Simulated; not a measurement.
A series of runs on TiO2 (Anatase).

```xyz
6
Lattice="-1.8921 1.8921 4.7573 1.8921 -1.8921 4.7573 1.8921 1.8921 -4.7573" Properties=species:S:1:pos:R:3 pbc="T T T"
Ti    0.0000    0.0000    0.0000
Ti    0.0000    1.8921    2.3786
O     0.0000    0.0000    1.9800
O     0.0000    1.8921    4.3586
O     0.0000    1.8921    0.3987
O     0.0000    0.0000    7.5346
```

The cell and positions come from the Crystallography Open Database and are kept as given unless a step says otherwise. PAW set soft_2, made with PBE.

Gaps on one mesh (6×6×6 mesh, 284 empty bands, screening to 150 eV) as the start is changed. Program: an electronic-structure code.

```
          run  U (eV)  start gap (eV)  G0W0 gap (eV)
          PBE       0           2.167          3.621
PBE+U(Ti-d,1)       1           2.282          3.582
PBE+U(Ti-d,5)       5           2.840          3.456
```

**Question.** Fit the last column against U by a straight line and predict the withheld run, PBE+U(Ti-d,3) (U = 3). How good is the prediction?

Least squares: the means are x = 2 and y = 3.553 eV; Σ(x − x̄)(y − ȳ) = -0.4548 and Σ(x − x̄)² = 14, so the slope is -0.03249.

G0W0: 3.618 −0.0325 x eV, with an r.m.s. residual of 0.003 eV. It predicts 3.521 eV; the run gave 3.513 eV, a miss of −0.008 eV, 5 % of the range of the series. The prediction is good.

The slopes are 0.136 (start) and -0.032 (G0W0) eV per unit.

Limits: not at the basis limit.

Measured cost of this study's runs, whether or not they are used above (G0W0, TiO2, 6 atoms, k-mesh 6×6×6, cutoff 420 eV, 284 empty bands, screening cutoff 150 eV, contour deformation), all on 1 × NVIDIA H100 80GB HBM3 (shared by up to 3 runs) with 3 threads of AMD EPYC 7R13 (Zen 3), shared host:

| level | runs | wall time |
| --- | --- | --- |
| PBE | 1 | 62 s |
| PBE+U | 3 | 23 to 24 s each |

[Paths, hosts, dates, memory and timing lines, banners, echoed tables and standing remarks are left out of the program output.]

[Logs are printed without paths, hosts, clocks, repeated set-up lines and the standing remarks that a program may print on its own settings, such as how far it seeks lower states.]

[Runs of the session that timed out or met a known fault of the program may be left out.]

[Cells called generated may have been cut or substituted from an entry of the Crystallography Open Database or the Materials Project.]

[Hosts, paths, dates, database ids (printed as entryN), source tags and the programs' standing remarks are cut or masked in the printed files.]
